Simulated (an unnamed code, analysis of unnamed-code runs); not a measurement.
**Al2ZnS4 (Fd-3m):Al_i (7-fold void), thermodynamic levels from a 56-atom cell**

Aim: at which Fermi levels does Al_i (7-fold void) in Al2ZnS4 (Fd-3m) change its charge? The model is a cell of 56 host atoms with 1 Al put in.

Calculated with the unnamed code; place-levels on PBEsol runs: charge-transition levels and formation energies with image-charge correction and potential alignment at the atomic sites; PAW set soft_1.

## (1) The starting structure

The cell holds 57 atoms: 17 Al, 8 Zn and 32 S. Cell: a = 9.974 Å, b = 9.974 Å, c = 9.974 Å, α = 90.0°, β = 90.0°, γ = 90.0°. It derives from Al2ZnS4 (space group Fd-3m). Nearest the centre at fractional (0.491, 0.250, 0.250): Al57 at 0.00 Å, S25 at 2.17 Å, S33 at 2.17 Å, S47 at 2.17 Å, S43 at 2.17 Å, Al15 at 2.21 Å, Al11 at 2.21 Å, Zn17 at 2.40 Å.

Screening for the image-charge correction: ε∞ = 6.54, ε0 = 11.03, from a response run on this crystal (DFPT, PBEsol) at that run's own cell.

The cell's shortest repeat is 10.0 Å.

## (2) Charge states

Levels follow from differences of total energies between charge states, each relaxed by itself.

Each atom starts 0.05 Å or so off its site in a random direction: a symmetric start keeps its symmetry, and would miss off-centre moves and Jahn–Teller distortions. Forces are taken at the zone centre alone. The cell holds 1 electron fewer than the neutral one, with a uniform background that keeps it neutral on the whole.

The sampling was tested on the host first: at the k-points planned (1x1x1 Gamma-centred) its energy lies 0.037 eV an atom from the dense-mesh value, so the final energies take a denser sampling.

One of the inputs; charge, spin and start change from state to state.

Contents of qp1.relax_smeared/input.yaml:

```yaml
crystal:
  lattice:
    - [9.97351626, 0.0, 0.0]
    - [0.0, 9.97351626, 0.0]
    - [0.0, 0.0, 9.97351626]
  atoms:
    - { symbol: Al, position: [0.375, 0.375, 0.625] }
    - { symbol: Al, position: [0.375, 0.875, 0.125] }
    - { symbol: Al, position: [0.875, 0.375, 0.125] }
    - { symbol: Al, position: [0.875, 0.875, 0.625] }
    - { symbol: Al, position: [0.375, 0.125, 0.875] }
    - { symbol: Al, position: [0.375, 0.625, 0.375] }
    - { symbol: Al, position: [0.875, 0.125, 0.375] }
    - { symbol: Al, position: [0.875, 0.625, 0.875] }
    - { symbol: Al, position: [0.125, 0.125, 0.625] }
    - { symbol: Al, position: [0.125, 0.625, 0.125] }
    - { symbol: Al, position: [0.625, 0.125, 0.125] }
    - { symbol: Al, position: [0.625, 0.625, 0.625] }
    - { symbol: Al, position: [0.125, 0.375, 0.875] }
    - { symbol: Al, position: [0.125, 0.875, 0.375] }
    - { symbol: Al, position: [0.625, 0.375, 0.375] }
    - { symbol: Al, position: [0.625, 0.875, 0.875] }
    - { symbol: Zn, position: [0.25, 0.25, 0.25] }
    - { symbol: Zn, position: [0.25, 0.75, 0.75] }
    - { symbol: Zn, position: [0.75, 0.25, 0.75] }
    - { symbol: Zn, position: [0.75, 0.75, 0.25] }
    - { symbol: Zn, position: [0.0, 0.0, 0.0] }
    - { symbol: Zn, position: [0.0, 0.5, 0.5] }
    - { symbol: Zn, position: [0.5, 0.0, 0.5] }
    - { symbol: Zn, position: [0.5, 0.5, 0.0] }
    - { symbol: S, position: [0.38407402, 0.11592598, 0.11592598] }
    - { symbol: S, position: [0.38407402, 0.61592598, 0.61592598] }
    - { symbol: S, position: [0.88407402, 0.11592598, 0.61592598] }
    - { symbol: S, position: [0.88407402, 0.61592598, 0.11592598] }
    - { symbol: S, position: [0.36592598, 0.36592598, 0.86592598] }
    - { symbol: S, position: [0.36592598, 0.86592598, 0.36592598] }
    - { symbol: S, position: [0.86592598, 0.36592598, 0.36592598] }
    - { symbol: S, position: [0.86592598, 0.86592598, 0.86592598] }
    - { symbol: S, position: [0.38407402, 0.38407402, 0.38407402] }
    - { symbol: S, position: [0.38407402, 0.88407402, 0.88407402] }
    - { symbol: S, position: [0.88407402, 0.38407402, 0.88407402] }
    - { symbol: S, position: [0.88407402, 0.88407402, 0.38407402] }
    - { symbol: S, position: [0.36592598, 0.13407402, 0.63407402] }
    - { symbol: S, position: [0.36592598, 0.63407402, 0.13407402] }
    - { symbol: S, position: [0.86592598, 0.13407402, 0.13407402] }
    - { symbol: S, position: [0.86592598, 0.63407402, 0.63407402] }
    - { symbol: S, position: [0.13407402, 0.36592598, 0.63407402] }
    - { symbol: S, position: [0.13407402, 0.86592598, 0.13407402] }
    - { symbol: S, position: [0.63407402, 0.36592598, 0.13407402] }
    - { symbol: S, position: [0.63407402, 0.86592598, 0.63407402] }
    - { symbol: S, position: [0.13407402, 0.13407402, 0.86592598] }
    - { symbol: S, position: [0.13407402, 0.63407402, 0.36592598] }
    - { symbol: S, position: [0.63407402, 0.13407402, 0.36592598] }
    - { symbol: S, position: [0.63407402, 0.63407402, 0.86592598] }
    - { symbol: S, position: [0.11592598, 0.38407402, 0.11592598] }
    - { symbol: S, position: [0.11592598, 0.88407402, 0.61592598] }
    - { symbol: S, position: [0.61592598, 0.38407402, 0.61592598] }
    - { symbol: S, position: [0.61592598, 0.88407402, 0.11592598] }
    - { symbol: S, position: [0.11592598, 0.11592598, 0.38407402] }
    - { symbol: S, position: [0.11592598, 0.61592598, 0.88407402] }
    - { symbol: S, position: [0.61592598, 0.11592598, 0.88407402] }
    - { symbol: S, position: [0.61592598, 0.61592598, 0.38407402] }
  supercell: [1, 1, 1]
  defects: [{ interstitial: { symbol: Al, position: [0.490625, 0.25, 0.25] } }]
total_charge: 1
basis:
  ecutwfc: 420
  xc_grid: 2
hamiltonian:
  xc: pbesol
  pseudopotentials: { kind: paw, paw: { folder: soft_1 }, xc_functional: pbe }
kpoints:
  mp_grid: { grid: [1, 1, 1] }
scf:
  occupations: { method: fermi_dirac, width: 0.01 }
  max_iter: 80
output:
  forces: true
  charged_corrections: { epsilon: 6.54, static_epsilon: 11.03 }
relax:
  f_tol: 0.01
  max_steps: 80
  random_displacement: { amplitude: 0.05, seed: 8543 }
checkpoint:
  write: "../qp1.relax_smeared.run"
  compress: false
  write_wavefunctions: true
  write_every: 100000
```

The run is started by

```bash
$ dft run input.yaml --threads 4 --pin off --max-ram 7536MiB --backend cpu --events-out ev --progress --plain --runs-dir out
```

The relaxed structure is kept and the sampling changed to a 2×2×2 shifted mesh.

The run of this state that the levels use, under PBEsol:

Contents of qp1.point/input.yaml:

```yaml
crystal:
  checkpoint: "../qp1.relax_smeared.run"
  host: checkpoint
total_charge: 1
basis:
  ecutwfc: 420
  xc_grid: 2
hamiltonian:
  xc: pbesol
  pseudopotentials: { kind: paw, paw: { folder: soft_1 }, xc_functional: pbe }
kpoints:
  mp_grid: { grid: [2, 2, 2], shift: [0.5, 0.5, 0.5] }
scf:
  occupations: { method: fermi_dirac, width: 0.01 }
  max_iter: 80
output:
  forces: true
  eigenvalues: true
  charged_corrections:
    epsilon: 6.54
    static_epsilon: 11.03
    defect_position: [0.490625, 0.25, 0.25]
  eigenstates: { localisation: true }
  populations: true
  band_densities: [{ bands: [v1, v1] }, { bands: [c1, c1] }]
  write_density: true
  write_potential: true
  volumetric_format: npy
checkpoint:
  read: "../qp1.relax_smeared.run"
  write: "../qp1.point.run"
  compress: false
  write_wavefunctions: false
  write_every: 100000
```

Relaxations under PBEsol at the zone centre alone; times on 4 threads of Arm Neoverse V2, shared host:

| charge | moment (μB) | occupations | outcome | steps | largest displacement against the far atoms (Å) | time |
| --- | --- | --- | --- | --- | --- | --- |
| +1 | 0 | fermi-dirac | converged | 20 | 1.16 | 78 s |
| +2 | 1 | fermi-dirac | converged | 17 | 0.64 | 2.4 min |
| +1 | 2 | fermi-dirac | converged | 16 | 0.59 | 2.3 min |

Single points under PBEsol at a 2×2×2 shifted mesh; times on 4 threads of Arm Neoverse V2, shared host:

```csv
charge,moment (μB),occupations,outcome,time
+1,0,fermi-dirac,converged,83 s
+2,1,fermi-dirac,converged,2.6 min
+1,2,fermi-dirac,converged,2.6 min
```

Distances (Å) from Al57 to the nearest atoms after relaxation with PBEsol:

```csv
charge,moment (μB),1.,2.,3.,4.,5.,6.
+1,0,S 2.23,S 2.27,S 2.27,Al 2.36,Al 2.94,S 3.19
+1,2,S 2.23,S 2.24,S 2.24,S 2.30,Al 2.62,Al 2.73
+2,1,S 2.21,S 2.25,S 2.25,S 2.34,Al 2.61,Al 2.76
```

## (3) place-levels, PBEsol

A charged cell interacts with its images and the background, and its potential has another zero than the host's. place-levels removes the first by a point-charge model, screened by the static dielectric constant since the ions have relaxed around the charge, and the second by comparing potentials at atoms far from the defect.

The host is a run of the defect-free crystal in the same cutoffs, grids and k-points, so that basis and sampling errors cancel in part in the differences. Its band edges come from a run of the primitive cell that searches the zone for them. Chemical potentials are energies per atom of Al (fcc), run with the same functional and cutoff.

Contents of levels.point.yaml:

```yaml
host:
  run: host.point.run
  levels_from: { run: edges.point.run }
states: [qp1.point.run, qp2_M1.point.run, qp1_M2.point.run]
geometry_from:
  qp1.point.run: qp1.relax_smeared.run
  qp2_M1.point.run: qp2_M1.relax_smeared.run
  qp1_M2.point.run: qp1_M2.relax_smeared.run
  host.point.run: host.relax.run
chemical_potentials:
  Al:
    energy: -524.554572
    dataset: <sha256 of the dataset>
epsilon: 6.54
static_epsilon: 11.03
vertical:
  - { from: qp1.point.run, to: qp1.point_neutral.run }
  - { from: qp2_M1.point.run, to: qp2_M1.point_neutral.run }
  - { from: qp1_M2.point.run, to: qp1_M2.point_neutral.run }
```

The run is started by

```bash
$ dft place-levels levels.point.yaml -- --threads 4 --pin off --max-ram 7536MiB
```

Numbers of over 12 decimals in the logs are rounded to 6 here.

What it wrote:

```text
[... repeated set-up lines and file paths are left out, and long positions are rounded to six places ...]
(+2/+1) 1.274 eV above the valence edge, 1.100 eV under the conduction edge
formation energy of charge +2: +0.284 eV with the Fermi level at the valence edge
formation energy of charge +1: +1.558 eV with the Fermi level at the valence edge
vertical +1 to 0: no energy, since no alignment is typed
  the change from vertical[0].from (qp1.point.run) to vertical[0].to (qp1.point_neutral.run): by its potential at epsilon 6.54 it stands at 0.621 0.131 0.131, with an rms radius of about 7.3 Å (4.3 4.2 4.2 Å across the planes of the cell's vectors); [...]
vertical +2 to 0: no energy, since no alignment is typed
  the change from vertical[1].from (qp2_M1.point.run) to vertical[1].to (qp2_M1.point_neutral.run): by its potential at epsilon 6.54 it stands at 0.577 0.205 0.205, with an rms radius of about 4.7 Å (2.6 2.8 2.8 Å across the planes of the cell's vectors); [...]
vertical +1 to 0: no energy, since no alignment is typed
  the change from vertical[2].from (qp1_M2.point.run) to vertical[2].to (qp1_M2.point_neutral.run): by its spins about the atoms it stands at 0.607 0.312 0.313, with an rms radius of about 3.7 Å (2.0 2.2 2.2 Å across the planes of the cell's vectors); [...]
  edges by pbesol of host.levels_from (edges.point.run), its mesh sampled to repeats of 35.26 Å (the valence edge +0.101 eV and the conduction edge -0.305 eV from those of the host's own run), gap 2.373 eV; the host is sampled to repeats of 28.21 Å
  the defect's cells are sampled to repeats of 28.21 Å, like sampling
  charge +2: -63553.2383 eV with its correction of +1.008 eV, at epsilon 11.03, aligned at sites: +0.1326 eV, mean over 29 atomic sites at or beyond 4.99 Å from the defect at [0.4906, 0.2500, 0.2500], with +0.000000 for the charge's moments and without [...]
  charge +1: -63545.7476 eV with its correction of +0.322 eV, at epsilon 11.03, aligned at sites: +0.1363 eV, mean over 29 atomic sites at or beyond 4.99 Å from the defect at [0.4906, 0.2500, 0.2500], with -0.000523 for the charge's moments and without [...]
  charge +1: states[2] (qp1_M2.point.run) stands 0.826 eV higher, with a moment of 2.00 μB against 0.00
  states[2] (qp1_M2.point.run): levels filled in part (TS 0.003 eV): its energy is of no whole electron's
  of states[1] (qp2_M1.point.run): it parts from the run at its places by a charge that spreads by about 2.8 Å along one vector (1.7 Å or more is wide), by its potential at epsilon 6.54, taken for that of held ions (one typed too small widens it), where the [...]
  of states[0] (qp1.point.run): it parts from the run at its places by a charge that spreads by about 4.3 Å along one vector (1.7 Å or more is wide), by its potential at epsilon 6.54, taken for that of held ions (one typed too small widens it), where the cell [...]
  of states[2] (qp1_M2.point.run): it parts from the run at its places by a charge that spreads by about 2.2 Å along one vector (1.7 Å or more is wide), by the spins about the atoms, where the cell does not tell a trapped carrier from a band state. [...]
  of vertical[0].from (qp1.point.run): its displacements don't fall off away from the defect: farther atoms stand 0.095 Å off the host's places. [...]
  vertical[0].to (qp1.point_neutral.run): levels filled in part (TS 0.004 eV): its energy is of no whole electron's
  of vertical[0].to (qp1.point_neutral.run): its displacements don't fall off away from the defect: farther atoms stand 0.095 Å off the host's places. [...]
  of vertical[1].from (qp2_M1.point.run): its displacements don't fall off away from the defect: farther atoms stand 0.083 Å off the host's places. [...]
  vertical[1].to (qp2_M1.point_neutral.run): levels filled in part (TS 0.005 eV): its energy is of no whole electron's
  of vertical[1].to (qp2_M1.point_neutral.run): its displacements don't fall off away from the defect: farther atoms stand 0.083 Å off the host's places. [...]
  vertical[2].from (qp1_M2.point.run): levels filled in part (TS 0.003 eV): its energy is of no whole electron's
  of vertical[2].from (qp1_M2.point.run): its displacements don't fall off away from the defect: farther atoms stand 0.083 Å off the host's places. [...]
  vertical[2].to (qp1_M2.point_neutral.run): levels filled in part (TS 0.006 eV): its energy is of no whole electron's
  of vertical[2].to (qp1_M2.point_neutral.run): its displacements don't fall off away from the defect: farther atoms stand 0.083 Å off the host's places. [...]
```

Elapsed: 0.38 s, on 4 threads of Arm Neoverse V2, shared host.

Levels between the charges placed, in eV above the valence top:

```csv
,gap (eV),(+2/+1)
PBEsol,2.37,1.27
```

Corrections by state:

```
charge  moment (μB)  image terms and alignment (eV)  band filling (eV)  ε used  over the lowest of its charge, as the program ranks them, band filling apart (eV)
    +2          1.0                           1.008                  -   11.03                                                                              0.000
    +1          0.0                           0.322                  -   11.03                                                                              0.000
    +1          2.0                           0.365                  -   11.03                                                                              0.826
```

The charged structures listed were also run neutral, and place-levels reads from each pair, by the potential or the spins, how wide the charge is by which they differ; that can be the carrier of either run.

```csv
charge,rms radius (Å),spread where it is widest against the cell (Å),wide from (Å),reading
+2,4.7,2.78,1.73,wide
+1,7.3,4.27,1.73,wide
```

The neutral runs of these pairs need not share the spin of the lowest neutral state, and very wide values only mean spread over the cell.

From the program's caveats on the states, each cut to its opening words:

- charge +2 (1 μB): it parts from the run at its places by a charge that spreads by about 2.8 Å along one vector (1.7 Å or more is wide), by its potential at epsilon 6.54, taken [...]
- charge +2 (1 μB), +1 (2 μB): its displacements don't fall off away from the defect: farther atoms stand 0.083 Å off the host's places
- charge +1: it parts from the run at its places by a charge that spreads by about 4.3 Å along one vector (1.7 Å or more is wide), by its potential at epsilon 6.54, taken [...]
- charge +1: the host's ions (past the first shell or, of a walk that freed a part, those that it held) aren't shown at rest: they stand up to 0.334 Å off their sites, 4.20 [...]
- charge +1: its displacements don't fall off away from the defect: farther atoms stand 0.095 Å off the host's places
- charge +1 (2 μB): it parts from the run at its places by a charge that spreads by about 2.2 Å along one vector (1.7 Å or more is wide), by the spins about the atoms, where the [...]
- charge +1 (2 μB): the host's ions (past the first shell or, of a walk that freed a part, those that it held) aren't shown at rest: they stand up to 0.212 Å off their sites, 3.44 [...]
- charge +1 (2 μB): its moments are held at its close (magnetization.spin_locking), by a field of 0.056 eV a Bohr magneton, and its energy and levels are of the state that this [...]

Chemical potentials of the elements' reference phases, run alike. Formation energies (elemental references), with the Fermi level at the valence top and at the conduction bottom (gap 2.37 eV):

```csv
charge,at valence top (eV),at conduction bottom (eV),correction included (eV)
+2,0.28,5.03,1.01
+1,1.56,3.93,0.32
```

Fermi level (eV), lowest formation energy (eV) and a bar:
```
     0.00       0.28 
     0.22       0.72 ####
     0.43       1.15 #######
     0.65       1.58 ###########
     0.86       2.01 ##############
     1.08       2.44 ##################
     1.30       2.85 #####################
     1.51       3.07 #######################
     1.73       3.28 #########################
     1.94       3.50 ##########################
     2.16       3.72 ############################
     2.37       3.93 ##############################
```

## (4) Effect of the sampling

The relaxations' own energies give the levels at their sampling, for comparison.

Contents of levels.relax_mesh.yaml:

```yaml
host:
  run: host.relax.run
  levels_from: { run: edges.relax.run }
states: [qp1.relax_smeared.run, qp2_M1.relax_smeared.run, qp1_M2.relax_smeared.run]
chemical_potentials:
  Al:
    energy: -524.554572
    dataset: <sha256 of the dataset>
```

The run is started by

```bash
$ dft place-levels levels.relax_mesh.yaml -- --threads 4 --pin off --max-ram 7536MiB
```

What it wrote:

```text
(+2/+1) 1.088 eV above the valence edge, 1.285 eV under the conduction edge
formation energy of charge +2: +0.110 eV with the Fermi level at the valence edge
formation energy of charge +1: +1.198 eV with the Fermi level at the valence edge
  edges by pbesol of host.levels_from (edges.relax.run), its mesh sampled to repeats of 35.26 Å (the valence edge -0.002 eV and the conduction edge -0.007 eV from those of the host's own run), gap 2.373 eV; the host is sampled to repeats of 9.97 Å
[... the lines on each state left out ...]
```

Run time: 0.11 s. Hardware: 4 threads.

Levels between neighbouring charges, in eV above the valence top:

|  | gap (eV) | (+2/+1) |
| --- | --- | --- |
| the zone centre alone | 2.37 | 1.09 |
| a 2×2×2 shifted mesh | 2.37 | 1.27 |

Going from the zone centre alone to a 2×2×2 shifted mesh moves the levels that carry no band-filling term by up to 0.19 eV and formation energies against the elements by up to 0.36 eV.

## (5) What came out

- gap of the host: 2.37 eV (PBEsol)
- level (plus 2/plus 1): 1.27 eV above the valence top
- lowest of the charges placed, just above the valence top (0.02 eV): +2
- lowest of the charges placed, just below the conduction bottom (0.02 eV): +1
- lowest formation energy at mid-gap of the charges run, elemental references: 2.66 eV

Of the charges placed (+1 and +2), the lowest changes at 1.27 eV (+2/+1) above the valence top, in a gap of 2.37 eV. Charges above +2 and below +1 were not placed, so these runs say nothing of levels that involve them. States placed: +2 at 1 μB; +1 at 0 μB and 2 μB. Other spin states or structures, where not listed, weren't placed. At charge +1 the atom put in ends up to 1.0 Å from its starting place, so the name tells the start alone and the levels can join different sites. Going from the zone centre alone to a 2×2×2 shifted mesh moves the levels that carry no band-filling term by up to 0.19 eV and formation energies against the elements by up to 0.36 eV. Limits: PBEsol makes the gap too small and tends to spread out bound carriers; force components of up to 0.28 eV/Å remain in a run at the final settings.

[Logs are printed without paths, hosts, clocks, repeated set-up lines and the standing remarks that a program may print on its own settings, such as how far it seeks lower states.]

[Hosts, paths, dates, database ids (printed as entryN), source tags and the programs' standing remarks are cut or masked in the printed files.]

[Where a table of states has a column of steps, it counts the stored structures, which are thinned; the runs took as many ionic steps or more.]

[A defect's name tells the site on which it was built; relaxed atoms can leave that site.]

[For some hosts the program warned that the k-mesh of the response run may be too coarse for force constants and the static dielectric constant; such warnings are not shown here.]
